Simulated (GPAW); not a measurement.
**Quasiparticle gap of AlGaP2 (P-4m2) in GPAW**

Aim: the G0W0 gap of AlGaP2 (P-4m2) on LDA, step by step.

Calculated with GPAW 26.7.0; LDA and many-body steps on it, plane waves.

### 1. The structure

The structure is tetragonal, space group P-4m2 (No. 115). The conventional cell has a = 3.865 Å, b = 3.865 Å, c = 5.456 Å, α = 90.00°, β = 90.00°, γ = 90.00°. Nearest to Al lie 4 P at 2.36 Å. Nearest to Ga lie 4 P at 2.37 Å. Nearest to P lie 2 Al at 2.36 Å and 2 Ga at 2.37 Å. Farther neighbours are not listed.

The cell and positions are those that the Materials Project relaxed with its own functionals (PBE, PBE+U or r2SCAN), kept fixed.

### 2. Ground state

This step: GPAW 26.7.0; DFT, LDA, plane waves, PAW.

The ground-state density comes first.

run.py reads:

```python
import json
import numpy as np
from gpaw.mpi import world
from ase import Atoms
from gpaw import GPAW, PW, FermiDirac

atoms = Atoms(['Al', 'Ga', 'P', 'P'],
    cell=[[3.8654923400, 0.0000000000, 0.0000000000],
      [0.0000000000, 3.8654923400, 0.0000000000],
      [0.0000000000, 0.0000000000, 5.4556078100]],
    scaled_positions=[[0.5000000000, 0.5000000000, 0.5000000000],
      [0.0000000000, 0.0000000000, 0.0000000000],
      [0.0000000000, 0.5000000000, 0.2503912000],
      [0.5000000000, 0.0000000000, 0.7496088000]],
    pbc=(True, True, True))
calc = GPAW(mode=PW(450),
    xc='LDA',
    kpts={'size': (6, 6, 4), 'gamma': True},
    occupations=FermiDirac(0.001),
    nbands=-8,
    convergence={'density': 1e-6, 'bands': -3},
    maxiter=100,
    txt='gs.txt')
atoms.calc = calc
res = {'energy': atoms.get_potential_energy()}
kpts = calc.get_ibz_k_points()
res['kpts'] = kpts
res['eigenvalues'] = [calc.get_eigenvalues(kpt=k) for k in range(len(kpts))]
res['n_electrons'] = calc.get_number_of_electrons()
calc.write('gs.gpw')

if world.rank == 0:
    with open('result.json', 'w') as f:
        json.dump(res, f, default=lambda x: x.tolist())
```

Command:

```bash
mpirun -n 4 gpaw python run.py
```

Numbers of over 12 decimals in the logs are rounded to 6 here.

What it wrote:

```text
__  _  _
 | _ |_)|_||  |
 |__||  | ||/\| - 26.7.0

Input parameters:
  mode=PW(ecut=450.000000),
  convergence={'density': 1e-06, 'bands': -3},
  kpts=MonkhorstPack(size=(6, 6, 4), gamma=True),
  maxiter=100,
  nbands=-8,
  occupations=Occupations(name='fermi-dirac', width=0.001, fixmagmom=False),
  xc=XC(name='LDA')
  [... matrices ...]
Diagonalizing LCAO Hamiltonian
Converting LCAO to pw mode
   .--------.
  /|        |
 * |        |
 | |        |
 | | P      |
 | |  Al    |
 |P|        |
 | .--------.
 |/        /
 Ga-------*

Atoms  # Å, Bohr magnetons
|   | symbol |        x |        y |        z |    initial magnetic moments |
| 0 |     Al | 1.932746 | 1.932746 | 2.727804 | ( 0.0000,  0.0000,  0.0000) |
| 1 |     Ga | 0.000000 | 0.000000 | 0.000000 | ( 0.0000,  0.0000,  0.0000) |
| 2 |      P | 0.000000 | 1.932746 | 1.366036 | ( 0.0000,  0.0000,  0.0000) |
| 3 |      P | 1.932746 | 0.000000 | 4.089572 | ( 0.0000,  0.0000,  0.0000) |

Unit cell  # Å
| periodic |        x |        y |        z |  lengths |    angles |
|      yes | 3.865492 | 0.000000 | 0.000000 | 3.865492 | 90.000000 |
|      yes | 0.000000 | 3.865492 | 0.000000 | 3.865492 | 90.000000 |
|      yes | 0.000000 | 0.000000 | 5.455608 | 5.455608 | 90.000000 |

Number of symmetries: 8
Symmetry operations  # r_c * U_cc + t_c -> r_c
|   | kind |            matrix            |
| 0 |  E   |  1, 0, 0,  0, 1, 0,  0, 0, 1 |
| 1 |  σ   |  1, 0, 0,  0,-1, 0,  0, 0, 1 |
| 2 |  C2  |  0, 1, 0,  1, 0, 0,  0, 0,-1 |
| 3 |  S4  |  0, 1, 0, -1, 0, 0,  0, 0,-1 |
| 4 |  S4  |  0,-1, 0,  1, 0, 0,  0, 0,-1 |
| 5 |  C2  |  0,-1, 0, -1, 0, 0,  0, 0,-1 |
| 6 |  σ   | -1, 0, 0,  0, 1, 0,  0, 0, 1 |
| 7 |  C2  | -1, 0, 0,  0,-1, 0,  0, 0, 1 |

BZ-sampling:
  Number of BZ points: 144
  Number of IBZ points: 30

  Monkhorst-Pack size: [6, 6, 4]
  Monkhorst-Pack shift: [0.083333, 0.083333, 0.125]

K-points  # in reciprocal-cell coordinates
|     |                                coordinates |     weight |
|   0 | (  0.00000000,   0.00000000,   0.00000000) | 0.00694444 |
|   1 | (  0.00000000,   0.00000000,   0.25000000) | 0.01388889 |
|   2 | (  0.00000000,   0.00000000,   0.50000000) | 0.00694444 |
|   3 | (  0.16666667,   0.00000000,   0.00000000) | 0.02777778 |
|   4 | (  0.16666667,   0.00000000,   0.25000000) | 0.05555556 |
|   5 | (  0.16666667,   0.00000000,   0.50000000) | 0.02777778 |
|   6 | (  0.16666667,   0.16666667,   0.00000000) | 0.02777778 |
|   7 | (  0.16666667,   0.16666667,   0.25000000) | 0.05555556 |
|   8 | (  0.16666667,   0.16666667,   0.50000000) | 0.02777778 |
|   9 | (  0.33333333,   0.00000000,   0.00000000) | 0.02777778 |
| ... |                                            |            |
|  29 | (  0.50000000,   0.50000000,   0.50000000) | 0.00694444 |

Plane wave coefficients: 1789
Cutoff: 450.000000 eV

Spin-components: 1 (collinear spins)
Bands:           16
Projectors:      20
Spin-degeneracy: 2
Datatype:        complex128

  Storage: CPU
  Wave functions: 13_724_160 bytes (3_431_040 per core)
  Projectors: 24_017_280 bytes (6_004_320 per core)
  [... matrices ...]
Parallelization:
  kpt:    4
  domain: 1
  band:   1

Density:
  Valence electrons: 16.0
  Components: 1
  Grid points: [20 20 27]
  Charge: 0.0  # |e|

Potential:
  Grid points: [20 20 27]

species:
  Al:
    name:    Aluminium
    Z:       13.0
    valence: 3
    core:    10
    charge:  0.0  # [|e|]
    compensation charges:
      type: gauss
      rc: 0.34  # [Å]
      lmax: 2
    cutoffs:
      filter: 1.91  # [Å]
      core: 2.36  # [Å]
    projectors
    | kind |    occ | energy [eV] | rcut [Å] |
    |   3s |  2.000 |      -7.830 |    1.085 |
    |   3p |  1.000 |      -2.783 |    1.085 |
    |    s |        |      19.382 |    1.085 |
    |    p |        |      24.428 |    1.085 |
    |    d |        |       0.000 |    1.085 |

    Using partial waves for Al as LCAO basis

  Ga:
    name:    Gallium
    Z:       31.0
    valence: 3
    core:    28
    charge:  0.0  # [|e|]
    compensation charges:
      type: gauss
      rc: 0.37  # [Å]
      lmax: 2
    cutoffs:
      filter: 2.06  # [Å]
      core: 4.17  # [Å]
    projectors
    | kind |    occ | energy [eV] | rcut [Å] |
    |   4s |  2.000 |      -9.167 |    1.164 |
    |   4p |  1.000 |      -2.734 |    1.164 |
    |    s |        |      18.045 |    1.164 |
    |    p |        |      24.478 |    1.164 |
    |    d |        |       0.000 |    1.164 |

    Using partial waves for Ga as LCAO basis

  P:
    name:    Phosphorus
    Z:       15.0
    valence: 5
    core:    10
    charge:  0.0  # [|e|]
    compensation charges:
      type: gauss
      rc: 0.30  # [Å]
      lmax: 2
    cutoffs:
      filter: 1.69  # [Å]
      core: 1.81  # [Å]
    projectors
    | kind |    occ | energy [eV] | rcut [Å] |
    |   3s |  2.000 |     -14.015 |    0.953 |
    |   3p |  3.000 |      -5.596 |    0.953 |
    |    s |        |      13.197 |    0.953 |
    |    p |        |      21.615 |    0.953 |
    |    d |        |       0.000 |    0.953 |

    Using partial waves for P as LCAO basis

Reference energy: -77931.689025  # eV

eigensolver:
  PPCG
  Converge bands: -3
  niter=2

density mixing:
  MSR1-Mixer
  Pratt-step length: 0.05
  Maximum mixing coefficient: 0.75
  Old densities: 10
  SVD Regularization: 0.005
  Good broyden scale: 1.0
  Trust region scale: 1.0
  Backstep threshold: 4.0
  History deletion threshold: 6.0
  Fourier metric: weight=20.0, sigma=0.015

occupation numbers:
  Fermi-Dirac:
    width: 0.0010  # eV

poisson solver:
  ecut: 3600.000000  # eV

xc functional:
  name: None

Initialization done in: 0.923 s

convergence criteria:
- Maximum integral of absolute [dens]ity change: 1e-06 electrons / valence electron
- Maximum [total energy] change in last 3 cyles: 0.0005 eV / valence electron
- Maximum integral of absolute [eigenst]ate change: 4e-08 eV^2 / valence electron
maximum number of iterations: 100

SCF iterations
|iter     |     time |      energy | eigst |  dens |
|iter:   1|  |  -22.274588 | +0.79 |       |
|iter:   2|  |  -22.182436 | -0.80 | -0.81 |
|iter:   3|  |  -21.737026 | -1.29 | -0.84 |
|iter:   4|  |  -21.730616 | -2.43 | -1.51 |
|iter:   5|  |  -21.729217c| -3.11 | -2.03 |
|iter:   6|  |  -21.729016c| -4.24 | -2.46 |
|iter:   7|  |  -21.729031c| -5.79 | -2.93 |
|iter:   8|  |  -21.729031c| -7.24 | -3.86 |
|iter:   9|  |  -21.729031c| -7.65c| -4.41 |
|iter:  10|  |  -21.729031c| -8.34c| -5.38 |
|iter:  11|  |  -21.729031c| -8.83c| -6.13c|

Converged in 11 steps
SCF loop duration: 3.196 s (0.291 s/step)
Energy contributions relative to reference atoms: (reference = -77931.689025)
  [... matrices ...]
Energy contributions:
  Kinetic:          37.699219
  Coulomb:         -33.365462
  Zero:             -0.005246
  External:          0.000000
  Xc:              -26.057542
  Entropy:          -0.000000
  Spinorbit:         0.000000
  ----------------------------
  Free energy:     -21.729031
  Extrapolated:    -21.729031

dipole moment: (-20.363314, -20.363314, -13.984348)  # |e|*Ang

Fermi level: 5.144
Eigenvalues  # (at kpt = [0.000, 0.000, 0.000])
| band index |      eig [eV] | occ [0-2] |
|          0 |        -7.636 |     2.000 |
|          1 |        -5.026 |     2.000 |
|          2 |        -1.706 |     2.000 |
|          3 |         1.950 |     2.000 |
|          4 |         1.950 |     2.000 |
|          5 |         4.302 |     2.000 |
|          6 |         4.345 |     2.000 |
|          7 |         4.345 |     2.000 |
|          8 |         5.896 |     0.000 |
|          9 |         6.073 |     0.000 |
|         10 |         7.016 |     0.000 |
|         11 |         8.497 |     0.000 |
|         12 |         8.500 |     0.000 |
|         13 |         8.500 |     0.000 |
|         14 |        13.508 |     0.000 |
|         15 |        13.631 |     0.000 |

Gap: 1.490 eV
Transition (v -> c):
  (s=0, k=0, n=7, [0.00, 0.00, 0.00]) -> (s=0, k=27, n=8, [0.50, 0.50, 0.00])
Direct/indirect transitions are different
Direct gap: 1.551 eV
Transition at: (s=0, k=0, n=7, [0.00, 0.00, 0.00])
# Writing to gs.gpw (mode='')
  [... matrices ...]
```

Wall time 6 s (4 MPI ranks of Arm Neoverse V1, shared host); peak memory 0.63 GiB.

Numbers from this step:

| Property | Result |
| --- | --- |
| total energy | -21.73 eV |
| gap | 1.490 eV |
| k of the valence top | 0, 0, 0 |
| k of the conduction bottom | 0.5, 0.5, 0 |
| least direct gap | 1.551 eV |

The gap is indirect, with the least direct gap 0.06 eV higher.

### 3. Empty states on the mesh, 4×4×2 mesh, 142 bands

The sums over transitions need many empty states on a uniform mesh; this step solves for them.

run.py reads:

```python
import json
import numpy as np
from gpaw.mpi import world
from gpaw import GPAW

calc = GPAW('gs.gpw').fixed_density(kpts={'size': (4, 4, 2), 'gamma': True},
    parallel={'domain': 1, 'band': 1},
    txt='nscf.txt')
calc.diagonalize_full_hamiltonian(nbands=142)
calc.write('full.gpw', mode='all')
res = {}
kpts = calc.get_ibz_k_points()
res['kpts'] = kpts
res['eigenvalues'] = [calc.get_eigenvalues(kpt=k) for k in range(len(kpts))]
res['n_electrons'] = calc.get_number_of_electrons()

if world.rank == 0:
    with open('result.json', 'w') as f:
        json.dump(res, f, default=lambda x: x.tolist())
```

Command:

```bash
mpirun -n 4 gpaw python run.py
```

What it wrote:

```text
Diagonalizing LCAO Hamiltonian
Converting LCAO to pw mode
convergence criteria:
- Maximum integral of absolute [eigenst]ate change: 4e-08 eV^2 / valence electron
maximum number of iterations: 100

SCF iterations
|iter     |     time |      energy | eigst |  dens |
|iter:   1|  |             | +0.76 |       |
|iter:   2|  |             | -0.85 |       |
|iter:   3|  |             | -2.25 |       |
[...]
|iter:  13|  |             | -6.69 |       |
|iter:  14|  |             | -7.32 |       |
|iter:  15|  |             | -7.69c|       |
SCF steps: 15
  __  _  _
 | _ |_)|_||  |
 |__||  | ||/\| - 26.7.0

Input parameters:
  mode=PW(ecut=450.000000),
  convergence={'density': 1e-06, 'bands': -3},
  gpts=array([20, 20, 27]),
  kpts=MonkhorstPack(size=(4, 4, 2), gamma=True),
  maxiter=100,
  nbands=16,
  occupations=Occupations(name='fermi-dirac', width=0.001, fixmagmom=False),
  parallel={'domain': 1, 'band': 1},
  xc=XC(name='LDA')
Matrix size: 1787x1787
# Writing to full.gpw (mode='all')
  [... matrices ...]

timing:  # [seconds]
  Total: 16.176  # ━━━━━━━━━━━━━━━━━━━━━━━━━━━━━━━━━━━━━━━━━━━━━━━━━━━━━━━━━━
```

Run time: 20 s. Hardware: 4 MPI ranks; peak memory 1.6 GiB.

This step gave:

- gap: 1.490 eV
- k of the valence top: 0, 0, 0
- k of the conduction bottom: 0.5, 0.5, 0
- least direct gap: 1.551 eV
- k points computed: 12
- lowest point of the top converged band, above the valence top: 70.4474 eV

On this mesh the gap is 1.490 eV.

### 4. Screening and self-energy, 4×4×2 mesh, 132 bands, screening to 80 eV

G0W0 replaces the xc potential by the self-energy, built once from these orbitals. Only a window of levels is corrected, while the sums run over the empty bands that the input names.

This step: G0W0 on LDA, plane waves, PAW.

run.py reads:

```python
import json
import numpy as np
from gpaw.mpi import world
from gpaw.response.g0w0 import G0W0

gw = G0W0('full.gpw',
    filename='gw',
    kpts=[0, 10],
    bands=(6, 10),
    ecut=80,
    nbands=132,
    integrate_gamma='WS',
    ppa=True)
gw.calculate()
res = {mode: {k: v for k, v in r.items() if k != 'sigma_eskwn'}
       for mode, r in gw.all_results.items()}

if world.rank == 0:
    with open('result.json', 'w') as f:
        json.dump(res, f, default=lambda x: x.tolist())
```

Command:

```bash
mpirun -n 4 gpaw python run.py
```

What it wrote:

```text
Using integrator: PointIntegrator
FrequencyGridDescriptor(from 0.000+0.000j to 0.000+27.211j eV, 2 points)
Nonperiodic BCs:  [False False False]
Using integrator: PointIntegrator
FrequencyGridDescriptor(from 0.000+0.000j to 0.000+27.211j eV, 2 points)
Nonperiodic BCs:  [False False False]
  ___  _ _ _
 |   || | | |
 | | || | | |
 |__ ||_____|
 |___|

BZ k-points: Symmetries present (total): 8

  [... matrices ...]
32 k-points: 4 x 4 x 2 Monkhorst-Pack grid + [1/8,1/8,1/4]
12 k-points in the irreducible part of the Brillouin zone
       k-points in crystal coordinates                weights
   0:     0.00000000    0.00000000    0.00000000          1/32
   1:     0.00000000    0.00000000    0.50000000          1/32
   2:     0.25000000    0.00000000    0.00000000          4/32
   3:     0.25000000    0.00000000    0.50000000          4/32
   4:     0.25000000    0.25000000    0.00000000          4/32
   5:     0.25000000    0.25000000    0.50000000          4/32
   6:     0.50000000    0.00000000    0.00000000          2/32
   7:     0.50000000    0.00000000    0.50000000          2/32
   8:     0.50000000    0.25000000    0.00000000          4/32
   9:     0.50000000    0.25000000    0.50000000          4/32
          ...
  11:     0.50000000    0.50000000    0.50000000          1/32

Distributing spins, k-points and bands (1 x 2 x 4) over 4 processes
Number of blocks: 1

Quasi particle states:
k-points (IBZ indices): [0, 10]
Band range: (6, 10)
  [... matrices ...]
Computational parameters:
Plane wave cut-off: 80 eV
Number of bands: 132
Coulomb cutoff: None
Broadening: 0.1 eV

fxc modes: GW
Kernel: RPA
Using Godby-Needs plasmon-pole approximation:
  Fitting energy: i*E0, E0 = 1.000 Hartree
Summing all q:

Calculating screened Coulomb potential
No Coulomb truncation
FrequencyGridDescriptor(from 0.000+0.000j to 0.000+27.211j eV, 2 points)
Removing empty qpoint cache files...

Calculating chi0 body with:
    Ground state adapter containing:
    Number of spins: 1
    Number of kpoints: 32
    Number of irreducible kpoints: 12
    Number of completely occupied states: 8
    Number of partially occupied states: 8
    Occupied states memory: 1.318359375 M / cpu

    Linear response parametrization:
    q_c: [0.0, 0.0, 0.0]
    Number of frequency points: 2
    Planewave cutoff: 80.0
    Number of bands: 132
    Number of planewaves: 123
    Broadening (eta): 1e-06
    comm.size: 4
    kncomm.size: 4
    blockcomm.size: 1

    Memory estimate of potentially large arrays:
        chi0_wGG: 0.461700 M / cpu
Integrating chi0 body.

Symmetries of q_c:
    Direct symmetries (Uq -> q): 8
    Indirect symmetries (TUq -> q): 8
In total 16 allowed symmetries.

  [... matrices ...]
12 groups of equivalent kpoints. 62.5% reduction.

Integral kind: response function
Integrating chi0 head and wings.

Symmetries of q_c:
    Direct symmetries (Uq -> q): 8
    Indirect symmetries (TUq -> q): 8
In total 16 allowed symmetries.

  [... matrices ...]
12 groups of equivalent kpoints. 62.5% reduction.

Integral kind: response function wings

Calculating chi0 body with:
    Ground state adapter containing:
    Number of spins: 1
    Number of kpoints: 32
    Number of irreducible kpoints: 12
    Number of completely occupied states: 8
    Number of partially occupied states: 8
    Occupied states memory: 1.318359375 M / cpu

    Linear response parametrization:
[... the further q-points ...]

Results:
f:      Occupation numbers
eps:     KS-eigenvalues [eV]
vxc:     KS vxc [eV]
exx:     Exact exchange [eV]
sigma:   Self-energies [eV]
dsigma:  Self-energy derivatives
Z:       Renormalization factors
qp:      QP-energies [eV]

k-point 0 (0): (0.000, 0.000, 0.000)                GW
band       f     eps     vxc     exx   sigma  dsigma       Z      qp
                                                                   GW
   6   1.000   4.345 -14.503 -16.187   1.383  -0.293   0.773   4.113
   7   1.000   4.345 -14.503 -16.187   1.383  -0.293   0.773   4.113
   8   0.000   5.896 -10.275  -6.222  -3.633  -0.254   0.797   6.232
   9   0.000   6.073 -12.677  -8.242  -3.517  -0.263   0.792   6.800

k-point 1 (10): (0.500, 0.500, 0.000)                GW
band       f     eps     vxc     exx   sigma  dsigma       Z      qp
                                                                   GW
   6   1.000   1.961 -13.098 -15.655   2.104  -0.311   0.763   1.616
   7   1.000   2.010 -12.944 -15.691   2.199  -0.317   0.759   1.594
   8   0.000   5.835  -9.940  -5.927  -3.594  -0.251   0.799   6.170
   9   0.000   5.835  -9.940  -5.927  -3.594  -0.251   0.799   6.170
```

Wall time 22 s (4 MPI ranks); peak memory 1.1 GiB.

Numbers from this step:

| Property | Result |
| --- | --- |
| G0W0 gap on the points computed | 2.057 eV |
| least direct G0W0 gap on the computed points | 2.119 eV |
| Z at the valence top | 0.7734 |
| Z at the conduction bottom | 0.7991 |
| starting gap on the mesh | 1.490 eV |
| k of the valence top | 0, 0, 0 |
| k of the conduction bottom | 0.5, 0.5, 0 |

The gap on the mesh goes from 1.49 eV to 2.06 eV, a correction of +0.57 eV.

Limits: finite bands, cutoff and mesh; no spin-orbit coupling; coarse k mesh. v1 is the top filled band, c1 the lowest empty one. The levels before and after the correction (eV, zero at the valence-band top of each column):

```tsv
	conduction bottom	valence top
Kohn-Sham	1.49	0.00
G0W0	2.06	0.00
```

```tsv
	level	energy (eV)
Kohn-Sham	Γ v2-v1	0.000
Kohn-Sham	Γ c1	1.551
Kohn-Sham	Γ c2	1.727
Kohn-Sham	(0.5 0.5 0) v2	-2.384
Kohn-Sham	(0.5 0.5 0) v1	-2.336
Kohn-Sham	(0.5 0.5 0) c1-c2	1.490
G0W0	Γ v2-v1	0.000
G0W0	Γ c1	2.119
G0W0	Γ c2	2.688
G0W0	(0.5 0.5 0) v2	-2.497
G0W0	(0.5 0.5 0) v1	-2.519
G0W0	(0.5 0.5 0) c1-c2	2.057
```

### 5. Where the time went

Times are wall times on 4 MPI ranks of Arm Neoverse V1, shared host, good to a factor of about two.

```tsv
step	time	share	memory (GiB)
ground state	6 s	12 %	0.63
empty states on the mesh	20 s	42 %	1.6
screening and self-energy	22 s	45 %	1.1
```

### 6. Summary of results

| Item | Value |
| --- | --- |
| LDA gap | 1.49 eV, indirect |
| G0W0 gap on the mesh | 2.06 eV |
| GW settings | 4×4×2 mesh, 132 bands, screening to 80 eV, Godby-Needs plasmon pole |
| known limits | not at the basis limit; no spin-orbit coupling; coarse k mesh |

In words: G0W0 moves the gap on the mesh from 1.49 eV to 2.06 eV (+0.57 eV), with Z of 0.77 and 0.80 at the edges. Only 2 of the mesh's irreducible points were corrected, so a valley elsewhere could overtake. Bands and cutoff are finite, so the gap is not at the basis limit. The miss can reach some tenths of an eV and take either sign; the mesh is an error of its own. These stock PAW sets were not made for GW; the filled d or f shell of Ga lies in the frozen core, which bears on start and correction. In the G0W0 run levels were corrected at 2 k points alone, so a gap called «on the mesh» is the least over those, and an edge elsewhere would be missed. The 4×4×2 mesh is coarse for this cell, which bears on the long-range parts of exchange and screening. The many-body steps are scalar-relativistic: spin-orbit coupling is not in them.

[Paths, hosts, dates, memory and timing lines, banners, echoed tables and standing remarks are left out of the program output.]

[Logs are printed without paths, hosts, clocks, repeated set-up lines and the standing remarks that a program may print on its own settings, such as how far it seeks lower states.]

[Runs of the session that timed out or met a known fault of the program may be left out.]

[Hosts, paths, dates, database ids (printed as entryN), source tags and the programs' standing remarks are cut or masked in the printed files.]
